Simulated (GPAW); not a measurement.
**VN2: what the settings do to the optical spectrum**

Aim: to see which settings the spectrum of VN2 depends on, and what each costs.

Method: DFT, PBE, plane-wave PAW (GPAW data sets), scalar-relativistic, RPA, optical limit, in GPAW 26.7.0.

### Step 1. The starting structure

The structure is tetragonal, space group I4/mcm (No. 140). The conventional cell has a = 4.301 Å, b = 4.301 Å, c = 4.983 Å, α = 90.00°, β = 90.00°, γ = 90.00°. Nearest to V lie 8 N at 2.13 Å. N has 1 N at 1.40 Å and 4 V at 2.13 Å nearest. Farther neighbours and most contacts between anions are not listed.

Structure file:

```cif
data_structure
_symmetry_space_group_name_H-M 'P 1'
_symmetry_Int_Tables_number 1
_cell_length_a 3.9317
_cell_length_b 3.9317
_cell_length_c 3.9317
_cell_angle_alpha 113.673
_cell_angle_beta 113.673
_cell_angle_gamma 101.359
_cell_volume 46.10
loop_
_atom_site_label
_atom_site_type_symbol
_atom_site_fract_x
_atom_site_fract_y
_atom_site_fract_z
_atom_site_occupancy
V1 V 0.75000 0.75000 0.00000 1
V2 V 0.25000 0.25000 0.00000 1
N3 N 0.38490 0.11510 0.50000 1
N4 N 0.88490 0.38490 0.26980 1
N5 N 0.61510 0.88490 0.50000 1
N6 N 0.11510 0.61510 0.73020 1
```

### Step 2. Ground state

The self-consistent density comes first; it also tells whether there is a gap, which decides the occupations and the need for a Drude term.

This step: DFT, PBE, plane-wave PAW (GPAW data sets), scalar-relativistic, ground state (GPAW 26.7.0).

The input, gs.py:

```python
from ase import Atoms
from ase.dft.bandgap import bandgap
from gpaw import GPAW, PW, FermiDirac

atoms = Atoms(['V', 'V', 'N', 'N', 'N', 'N'],
              cell=[[-2.150750000000, 2.150750000000, 2.491350000000],
                    [2.150750000000, -2.150750000000, 2.491350000000],
                    [2.150750000000, 2.150750000000, -2.491350000000]],
              scaled_positions=[[0.750000000000, 0.750000000000, 0.000000000000],
                                [0.250000000000, 0.250000000000, 0.000000000000],
                                [0.384900000000, 0.115100000000, 0.500000000000],
                                [0.884900000000, 0.384900000000, 0.269800000000],
                                [0.615100000000, 0.884900000000, 0.500000000000],
                                [0.115100000000, 0.615100000000, 0.730200000000]],
              pbc=[True, True, True])
atoms.set_initial_magnetic_moments([2.0, 2.0, 0.0, 0.0, 0.0, 0.0])
atoms.calc = GPAW(mode=PW(400), xc='PBE', kpts={'size': (7, 7, 7), 'gamma': True},
                  occupations=FermiDirac(0.05), maxiter=150, txt='gs.txt')
print('energy (eV)', atoms.get_potential_energy())
print('Fermi level (eV)', atoms.calc.get_fermi_level())
print('valence electrons', atoms.calc.get_number_of_electrons())
print('gap (eV)', bandgap(atoms.calc, output=None)[0])
print('direct gap (eV)', bandgap(atoms.calc, direct=True, output=None)[0])
print('moments', atoms.get_magnetic_moments().round(3).tolist())
atoms.calc.write('gs.gpw')
```

Command:

```bash
> OMP_NUM_THREADS=1 python gs.py
```

Numbers of over 12 decimals in the logs are rounded to 6 here.

Log:

```text
__  _  _
 | _ |_)|_||  |
 |__||  | ||/\| - 26.7.0

Versions:
  Python: 3.12.14
  ASE:    3.29.0
  Numpy:  2.5.5
  Scipy:  1.18.1
  Libxc:  7.0.0

Input parameters:
  mode=PW(ecut=400.0),
  kpts=MonkhorstPack(size=(7, 7, 7), gamma=True),
  maxiter=150,
  occupations=Occupations(name='fermi-dirac', width=0.05, fixmagmom=False),
  xc=XC(name='PBE')

Diagonalizing LCAO Hamiltonian
Converting LCAO to pw mode

        V
[...]
|         30 |        15.045 |     0.000 |        15.045 |     0.000 |
|        ... |               |           |               |           |
|         33 |        21.867 |     0.000 |        21.867 |     0.000 |

No gap
No difference between direct/indirect transitions

--- standard output ---
energy (eV) -45.057553
Fermi level (eV) 12.708758
valence electrons 46.0
gap (eV) 0.0
direct gap (eV) 0.0
moments [0.0, 0.0, 0.0, 0.0, 0.0, 0.0]
[key lines of the parts left out:]
Converged in 13 steps
Free energy:     -45.068994
dipole moment: (-10.448742, -10.448742, 12.103442)  # |e|*Ang
```

It took 76 s on 1 thread of Arm Neoverse V2, shared host; peak memory 0.21 GiB.

This step gave:

| Item | Value |
| --- | --- |
| energy | -45.06 eV |
| Fermi energy | 12.71 eV |
| electrons | 46 |

There are states at the Fermi level within the smearing, so the occupations stay smeared and the carriers get a Drude term.

### Step 3. Bands for the response

The response needs many more empty bands than the density does.

This step: DFT, PBE, plane-wave PAW (GPAW data sets), scalar-relativistic, bands at fixed density (GPAW 26.7.0).

The input, nscf.py:

```python
from ase.dft.bandgap import bandgap
from gpaw import GPAW, FermiDirac

calc = GPAW('gs.gpw').fixed_density(kpts={'size': (12, 12, 12), 'gamma': True}, nbands=47, convergence={'bands': 41},
                                    occupations=FermiDirac(0.05), txt='nscf.txt')
print('gap (eV)', bandgap(calc, output=None)[0])
print('direct gap (eV)', bandgap(calc, direct=True, output=None)[0])
print('top band over the Fermi level (eV)', min(calc.get_eigenvalues(kpt=k)[40] for k in range(len(calc.get_ibz_k_points()))) - calc.get_fermi_level())
calc.write('full.gpw', mode='all')
```

Command:

```bash
> OMP_NUM_THREADS=1 python nscf.py
```

Log:

```text
Diagonalizing LCAO Hamiltonian
Converting LCAO to pw mode
convergence criteria:
- Maximum integral of absolute [eigenst]ate change: 4e-08 eV^2 / valence electron
maximum number of iterations: 150

SCF iterations
|iter     |      energy | eigst |  dens |  magmom |
|iter:   1||             | +1.61 |       |  +0.0007|
|iter:   2||             | +0.90 |       |  +0.0007|
|iter:   3||             | +0.23 |       |  +0.0007|
[...]
|iter:   9||             | -5.64 |       |  +0.0007|
|iter:  10||             | -6.62 |       |  +0.0007|
|iter:  11||             | -7.41c|       |  +0.0007|
SCF steps: 11
  __  _  _
 | _ |_)|_||  |
 |__||  | ||/\| - 26.7.0

Versions:
  Python: 3.12.14
  ASE:    3.29.0
  Numpy:  2.5.5
  Scipy:  1.18.1
  Libxc:  7.0.0

Input parameters:
  mode=PW(ecut=400.0),
  convergence={'bands': 41},
  gpts=array([20, 20, 20]),
  kpts=MonkhorstPack(size=(12, 12, 12), gamma=True),
  maxiter=150,
  nbands=47,
  occupations=Occupations(name='fermi-dirac', width=0.05, fixmagmom=False),
  parallel={},
  xc=XC(name='PBE')

--- standard output ---
gap (eV) 0.0
direct gap (eV) 0.0
top band over the Fermi level (eV) 15.821291
```

The job ended after 5.5 min (1 thread; peak memory 0.56 GiB).

### Step 4. Dielectric function, RPA

Local fields let the induced charge screen the field inside the cell, which as a rule lowers ε, most along directions where the density is uneven.

This step: DFT, PBE, plane-wave PAW (GPAW data sets), scalar-relativistic, RPA, optical limit (GPAW 26.7.0).

The input, df.py:

```python
from gpaw.response.df import DielectricFunction

df = DielectricFunction('full.gpw', frequencies={'type': 'nonlinear', 'domega0': 0.03, 'omega2': 8},
                        ecut=50,
                        eta=0.2,
                        nbands=41,
                        rate=0.03,
                        txt='df.txt')
for direction in ['x', 'z']:
    df.get_dielectric_function(xc='RPA', direction=direction, filename=f'df_{direction}.csv')
```

Command:

```bash
> OMP_NUM_THREADS=1 python df.py
```

Log:

```text
Using integrator: PointIntegrator
NonLinearFrequencyDescriptor(from 0.000 to 83.625 eV, 524 points)
Nonperiodic BCs:  [False False False]
Using integrator: PointIntegrator
NonLinearFrequencyDescriptor(from 0.000 to 83.625 eV, 524 points)
Nonperiodic BCs:  [False False False]
Using integrator: PointIntegrator

Calculating chi0 body with:
    Ground state adapter containing:
    Number of spins: 2
    Number of kpoints: 1728
    Number of irreducible kpoints: 242
    Number of completely occupied states: 21
    Number of partially occupied states: 26

[...]
Integral kind: spectral function wings

Calculating drude chi0 with:
    Number of frequency points:524
    Plasma frequency decay rate: 0.03 eV

    Ground state adapter containing:
    Number of spins: 2
    Number of kpoints: 1728
    Number of irreducible kpoints: 242
    Number of completely occupied states: 21
    Number of partially occupied states: 26

Symmetries of q_c:
    Direct symmetries (Uq -> q): 8
    Indirect symmetries (TUq -> q): 0
In total 8 allowed symmetries.

242 groups of equivalent kpoints. 85.995370% reduction.

Integral kind: intraband
Plasma frequency:
[[2.36-0.j 0.  +0.j 0.  +0.j]
 [0.  +0.j 2.36-0.j 0.  -0.j]
 [0.  +0.j 0.  -0.j 5.11+0.j]]
```

It took 74 s on 1 thread; peak memory 0.32 GiB.

Sum at mesh points, not converged in k. The Im ε by photon energy; read off at these points:

| photon energy (eV) | E ∥ x | E ∥ z |
| --- | --- | --- |
| 0.50 | 11.2 | 30.3 |
| 1.00 | 9.85 | 22.9 |
| 1.50 | 7.93 | 12.8 |
| 2.00 | 8.62 | 11.9 |
| 2.50 | 12.4 | 12.1 |
| 3.00 | 15.1 | 13.0 |
| 3.50 | 17.1 | 13.4 |
| 4.00 | 15.6 | 11.7 |
| 4.50 | 13.1 | 8.52 |
| 5.00 | 10.7 | 8.54 |
| 5.50 | 10.4 | 9.15 |
| 6.00 | 10.6 | 8.72 |
| 6.50 | 8.74 | 7.42 |
| 7.00 | 6.27 | 5.11 |
| 7.50 | 5.60 | 3.63 |
| 8.00 | 4.92 | 2.64 |
| 8.50 | 4.12 | 2.06 |
| 9.00 | 3.44 | 1.88 |
| 9.50 | 2.79 | 1.83 |
| 10.00 | 2.21 | 1.69 |
| 10.50 | 1.79 | 1.67 |
| 11.00 | 1.67 | 1.29 |
| 11.50 | 1.57 | 1.28 |
| 12.00 | 1.78 | 1.85 |
| 12.50 | 2.75 | 1.44 |
| 12.92 | 3.56 | 1.22 |
| 13.00 | 3.53 | 1.21 |
| 13.50 | 3.26 | 1.42 |
| 14.00 | 2.94 | 2.47 |
| 14.50 | 2.46 | 4.47 |
| 15.00 | 2.24 | 3.94 |
| 15.50 | 2.00 | 2.98 |

The most distinct maxima of the Im ε (E ∥ x) lie at 3.55 and 12.92 eV, the highest at 3.55 eV. 

### Step 5. Fewer bands

Transitions reach only as high as the empty bands summed, and the bands left out also lower the static response.

Edit df.py of step 4 so:

```diff
@@ -5,6 +5,6 @@
                         eta=0.2,
-                        nbands=41,
+                        nbands=29,
                         rate=0.03,
                         txt='df.txt')
-for direction in ['x', 'z']:
+for direction in ['x']:
     df.get_dielectric_function(xc='RPA', direction=direction, filename=f'df_{direction}.csv')
```

Command:

```bash
> OMP_NUM_THREADS=1 python df.py
```

Log:

```text
Using integrator: PointIntegrator
NonLinearFrequencyDescriptor(from 0.000 to 68.379 eV, 503 points)
Nonperiodic BCs:  [False False False]
Using integrator: PointIntegrator
NonLinearFrequencyDescriptor(from 0.000 to 68.379 eV, 503 points)
Nonperiodic BCs:  [False False False]
Using integrator: PointIntegrator

Calculating chi0 body with:
    Ground state adapter containing:
    Number of spins: 2
    Number of kpoints: 1728
    Number of irreducible kpoints: 242
    Number of completely occupied states: 21
    Number of partially occupied states: 26

[...]
Integral kind: spectral function wings

Calculating drude chi0 with:
    Number of frequency points:503
    Plasma frequency decay rate: 0.03 eV

    Ground state adapter containing:
    Number of spins: 2
    Number of kpoints: 1728
    Number of irreducible kpoints: 242
    Number of completely occupied states: 21
    Number of partially occupied states: 26

Symmetries of q_c:
    Direct symmetries (Uq -> q): 8
    Indirect symmetries (TUq -> q): 0
In total 8 allowed symmetries.

242 groups of equivalent kpoints. 85.995370% reduction.

Integral kind: intraband
Plasma frequency:
[[2.36-0.j 0.  +0.j 0.  +0.j]
 [0.  +0.j 2.36-0.j 0.  -0.j]
 [0.  +0.j 0.  -0.j 5.11+0.j]]
```

The job ended after 45 s (1 thread; peak memory 0.32 GiB).

The runs together. Table of Im ε by photon energy; read off at these points:

| photon energy (eV) | base run | fewer bands |
| --- | --- | --- |
| 0.50 | 11.2 | 11.1 |
| 1.00 | 9.85 | 9.66 |
| 1.50 | 7.93 | 7.72 |
| 2.00 | 8.62 | 8.31 |
| 2.50 | 12.4 | 11.7 |
| 3.00 | 15.1 | 14.0 |
| 3.50 | 17.1 | 15.9 |
| 4.00 | 15.6 | 14.6 |
| 4.50 | 13.1 | 12.4 |
| 5.00 | 10.7 | 9.68 |
| 5.50 | 10.4 | 8.25 |
| 6.00 | 10.6 | 7.77 |
| 6.50 | 8.74 | 5.78 |
| 7.00 | 6.27 | 3.80 |
| 7.50 | 5.60 | 3.24 |
| 8.00 | 4.92 | 2.68 |
| 8.50 | 4.12 | 2.30 |
| 9.00 | 3.44 | 2.07 |
| 9.50 | 2.79 | - |
| 10.00 | 2.21 | - |
| 10.50 | 1.79 | - |
| 11.00 | 1.67 | - |
| 11.50 | 1.57 | - |
| 12.00 | 1.78 | - |
| 12.50 | 2.75 | - |
| 12.92 | 3.56 | - |
| 13.00 | 3.53 | - |
| 13.50 | 3.26 | - |
| 14.00 | 2.94 | - |
| 14.50 | 2.46 | - |
| 15.00 | 2.24 | - |
| 15.50 | 2.00 | - |

The most distinct maxima of the Im ε (base run) lie at 3.55 and 12.92 eV, the highest at 3.55 eV. 

### Step 6. Outcome

What this shows: The carriers' damping of 0.03 eV is typed, not computed; it shapes the response at the lowest energies. The magnetic state comes from one start and need not be the lowest. The curves end at 16 eV, about where the summed bands run out. In this version of GPAW the matrix elements of the optical limit are incomplete, which can lower ε − 1 by up to a tenth where first-row anions or d states rule, and shift it by more in d metals. GPAW's carrier term has the form −ωp²/(ω + i·rate)², which damps like twice the rate and fails at low energy, so the curves leave the lowest energies out. In the base run the sum runs over mesh points 0.17 Å⁻¹ apart with no interpolation, so peaks are partly noise of the mesh, and the Drude plasma energy, a sum over the Fermi surface, isn't converged.

[Machine, clock and banner lines and Python warnings are left out of the logs.]

[Logs are printed without paths, hosts, clocks, repeated set-up lines and the standing remarks that a program may print on its own settings, such as how far it seeks lower states.]

[Hosts, paths, dates, database ids (printed as entryN), source tags and the programs' standing remarks are cut or masked in the printed files.]
